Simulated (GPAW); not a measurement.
# WO3 (P6/mmm): G0W0 with GPAW, start to end, part 2 of 2

Wanted: ground state, empty states, screening and self-energy for WO3 (P6/mmm).

GPAW 26.7.0; LDA and many-body steps on it, plane waves. Known limits of the many-body steps: not at the basis limit; no spin-orbit coupling; coarse k mesh.

So far. Step 3 (Bands along the symmetry lines): The gap is 0.484 eV, as in the run before at this level. Step 4 (Empty states on the mesh, 3×3×4 mesh, 1165 bands): On this mesh the gap is 0.484 eV.

## 5. Screening and self-energy, 3×3×4 mesh, 536 bands, screening to 120 eV

G0W0 replaces the xc potential by the self-energy, built once from these orbitals. Only a window of levels is corrected, while the sums run over the empty bands that the input names.

This step: G0W0 on LDA, plane waves, PAW.

Input file run.py:

```python
import json
import numpy as np
from gpaw.mpi import world
from gpaw.response.g0w0 import G0W0

gw = G0W0('full.gpw',
    filename='gw',
    kpts=[0, 2],
    bands=(46, 50),
    ecut=120,
    nbands=536,
    integrate_gamma='WS',
    ppa=True)
gw.calculate()
res = {mode: {k: v for k, v in r.items() if k != 'sigma_eskwn'}
       for mode, r in gw.all_results.items()}

if world.rank == 0:
    with open('result.json', 'w') as f:
        json.dump(res, f, default=lambda x: x.tolist())
```

Started as:

```sh
$ mpirun -n 8 gpaw python run.py
```

Numbers of over 12 decimals in the logs are rounded to 6 here.

Output:

```text
Using integrator: PointIntegrator
FrequencyGridDescriptor(from 0.000+0.000j to 0.000+27.211j eV, 2 points)
Nonperiodic BCs:  [False False False]
Using integrator: PointIntegrator
FrequencyGridDescriptor(from 0.000+0.000j to 0.000+27.211j eV, 2 points)
Nonperiodic BCs:  [False False False]
  ___  _ _ _
 |   || | | |
 | | || | | |
 |__ ||_____|
 |___|

BZ k-points: Symmetries present (total): 24

  [... matrices ...]
36 k-points: 3 x 3 x 4 Monkhorst-Pack grid + [0.000000,0.000000,1/8]
9 k-points in the irreducible part of the Brillouin zone
       k-points in crystal coordinates                weights
   0:     0.00000000    0.00000000    0.00000000          1/36
   1:     0.00000000    0.00000000    0.25000000          2/36
   2:     0.00000000    0.00000000    0.50000000          1/36
   3:     0.33333333    0.00000000    0.00000000          6/36
   4:     0.33333333    0.00000000    0.25000000         12/36
   5:     0.33333333    0.00000000    0.50000000          6/36
   6:     0.33333333    0.33333333    0.00000000          2/36
   7:     0.33333333    0.33333333    0.25000000          4/36
   8:     0.33333333    0.33333333    0.50000000          2/36

Distributing spins, k-points and bands (1 x 2 x 4) over 8 processes
Number of blocks: 1

Quasi particle states:
k-points (IBZ indices): [0, 2]
Band range: (46, 50)
  [... matrices ...]
Computational parameters:
Plane wave cut-off: 120 eV
Number of bands: 536
Coulomb cutoff: None
Broadening: 0.1 eV

fxc modes: GW
Kernel: RPA
Using Godby-Needs plasmon-pole approximation:
  Fitting energy: i*E0, E0 = 1.000 Hartree
Summing all q:

Calculating screened Coulomb potential
No Coulomb truncation
FrequencyGridDescriptor(from 0.000+0.000j to 0.000+27.211j eV, 2 points)
Removing empty qpoint cache files...

Calculating chi0 body with:
    Ground state adapter containing:
    Number of spins: 1
    Number of kpoints: 36
    Number of irreducible kpoints: 9
    Number of completely occupied states: 48
    Number of partially occupied states: 48
    Occupied states memory: 31.0078125 M / cpu

    Linear response parametrization:
    q_c: [0.0, 0.0, 0.0]
    Number of frequency points: 2
    Planewave cutoff: 120.0
    Number of bands: 536
    Number of planewaves: 571
    Broadening (eta): 1e-06
    comm.size: 8
    kncomm.size: 8
    blockcomm.size: 1

    Memory estimate of potentially large arrays:
        chi0_wGG: 9.949982 M / cpu
Integrating chi0 body.

Symmetries of q_c:
    Direct symmetries (Uq -> q): 24
    Indirect symmetries (TUq -> q): 0
In total 24 allowed symmetries.

  [... matrices ...]
9 groups of equivalent kpoints. 75.0% reduction.

Integral kind: response function
Integrating chi0 head and wings.

Symmetries of q_c:
    Direct symmetries (Uq -> q): 24
    Indirect symmetries (TUq -> q): 0
In total 24 allowed symmetries.

  [... matrices ...]
9 groups of equivalent kpoints. 75.0% reduction.

Integral kind: response function wings

Calculating chi0 body with:
    Ground state adapter containing:
    Number of spins: 1
    Number of kpoints: 36
    Number of irreducible kpoints: 9
    Number of completely occupied states: 48
    Number of partially occupied states: 48
    Occupied states memory: 31.0078125 M / cpu

    Linear response parametrization:
[... the further q-points ...]

Results:
f:      Occupation numbers
eps:     KS-eigenvalues [eV]
vxc:     KS vxc [eV]
exx:     Exact exchange [eV]
sigma:   Self-energies [eV]
dsigma:  Self-energy derivatives
Z:       Renormalization factors
qp:      QP-energies [eV]

k-point 0 (0): (0.000, 0.000, 0.000)                GW
band       f     eps     vxc     exx   sigma  dsigma       Z      qp
                                                                   GW
  46   1.000   1.002 -20.920 -25.514   4.656  -0.350   0.741   1.048
  47   1.000   1.002 -20.920 -25.514   4.656  -0.350   0.741   1.048
  48   0.000   2.396 -20.489 -15.586  -3.491  -0.244   0.804   3.531
  49   0.000   2.517 -20.694 -15.682  -3.570  -0.244   0.804   3.676

k-point 1 (2): (0.000, 0.000, 0.500)                GW
band       f     eps     vxc     exx   sigma  dsigma       Z      qp
                                                                   GW
  46   1.000   1.911 -21.493 -26.176   4.843  -0.354   0.738   2.029
  47   1.000   1.911 -21.493 -26.176   4.843  -0.354   0.738   2.029
  48   0.000   4.310 -22.550 -17.507  -3.379  -0.276   0.784   5.613
  49   0.000   4.310 -22.550 -17.507  -3.379  -0.276   0.784   5.613
```

Wall time 9.7 min (8 MPI ranks of Arm Neoverse V2, shared host); peak memory 9 GiB.

This step gave:

| Item | Value |
| --- | --- |
| G0W0 gap on the points computed | 1.502 eV |
| least direct G0W0 gap on the computed points | 2.483 eV |
| Z at the valence top | 0.7384 |
| Z at the conduction bottom | 0.8041 |
| starting gap on the mesh | 0.4842 eV |
| k of the valence top | 0, 0, 0.5 |
| k of the conduction bottom | 0, 0, 0 |

The gap on the mesh goes from 0.48 eV to 1.50 eV, a correction of +1.02 eV.

Limits: finite bands, cutoff and mesh; no spin-orbit coupling; coarse k mesh. v1 is the top filled band, c1 the lowest empty one. The levels before and after the correction (eV, zero at the valence-band top of each column):

|  | conduction bottom | valence top |
| --- | --- | --- |
| Kohn-Sham | 0.48 | 0.00 |
| G0W0 | 1.50 | 0.00 |

|  | level | energy (eV) |
| --- | --- | --- |
| Kohn-Sham | Γ v2-v1 | -0.909 |
| Kohn-Sham | Γ c1 | 0.484 |
| Kohn-Sham | Γ c2 | 0.606 |
| Kohn-Sham | (0 0 0.5) v2-v1 | 0.000 |
| Kohn-Sham | (0 0 0.5) c1-c2 | 2.398 |
| G0W0 | Γ v2-v1 | -0.981 |
| G0W0 | Γ c1 | 1.502 |
| G0W0 | Γ c2 | 1.647 |
| G0W0 | (0 0 0.5) v2-v1 | 0.000 |
| G0W0 | (0 0 0.5) c1-c2 | 3.584 |

## 6. Where the time went

Times are wall times on 8 MPI ranks of Arm Neoverse V2, shared host, good to a factor of about two.

| step | time | share | memory (GiB) |
| --- | --- | --- | --- |
| ground state | 21 s | 2 % | 1.7 |
| bands along the symmetry lines | 87 s | 8 % | 2.7 |
| empty states on the mesh | 6.8 min | 37 % | 20 |
| screening and self-energy | 9.7 min | 53 % | 9.0 |

## 7. Summary of results

| Item | Value |
| --- | --- |
| LDA gap | 0.48 eV, indirect |
| G0W0 gap on the mesh | 1.50 eV |
| GW settings | 3×3×4 mesh, 536 bands, screening to 120 eV, Godby-Needs plasmon pole |
| known limits | not at the basis limit; no spin-orbit coupling; coarse k mesh |

In words: G0W0 moves the gap on the mesh from 0.48 eV to 1.50 eV (+1.02 eV), with Z of 0.74 and 0.80 at the edges. Only 2 of the mesh's irreducible points were corrected, so a valley elsewhere could overtake. Bands and cutoff are finite, so the gap is not at the basis limit. The miss can reach some tenths of an eV and take either sign; the mesh is an error of its own. These stock PAW sets were not made for GW; the filled d or f shell of W lies in the frozen core, which bears on start and correction. In the G0W0 run levels were corrected at 2 k points alone, so a gap called «on the mesh» is the least over those, and an edge elsewhere would be missed. The 3×3×4 mesh is coarse for this cell, which bears on the long-range parts of exchange and screening. The many-body steps are scalar-relativistic: spin-orbit coupling is not in them.

[Paths, hosts, dates, memory and timing lines, banners, echoed tables and standing remarks are left out of the program output.]

[Logs are printed without paths, hosts, clocks, repeated set-up lines and the standing remarks that a program may print on its own settings, such as how far it seeks lower states.]

[Runs of the session that timed out or met a known fault of the program may be left out.]

[Hosts, paths, dates, database ids (printed as entryN), source tags and the programs' standing remarks are cut or masked in the printed files.]
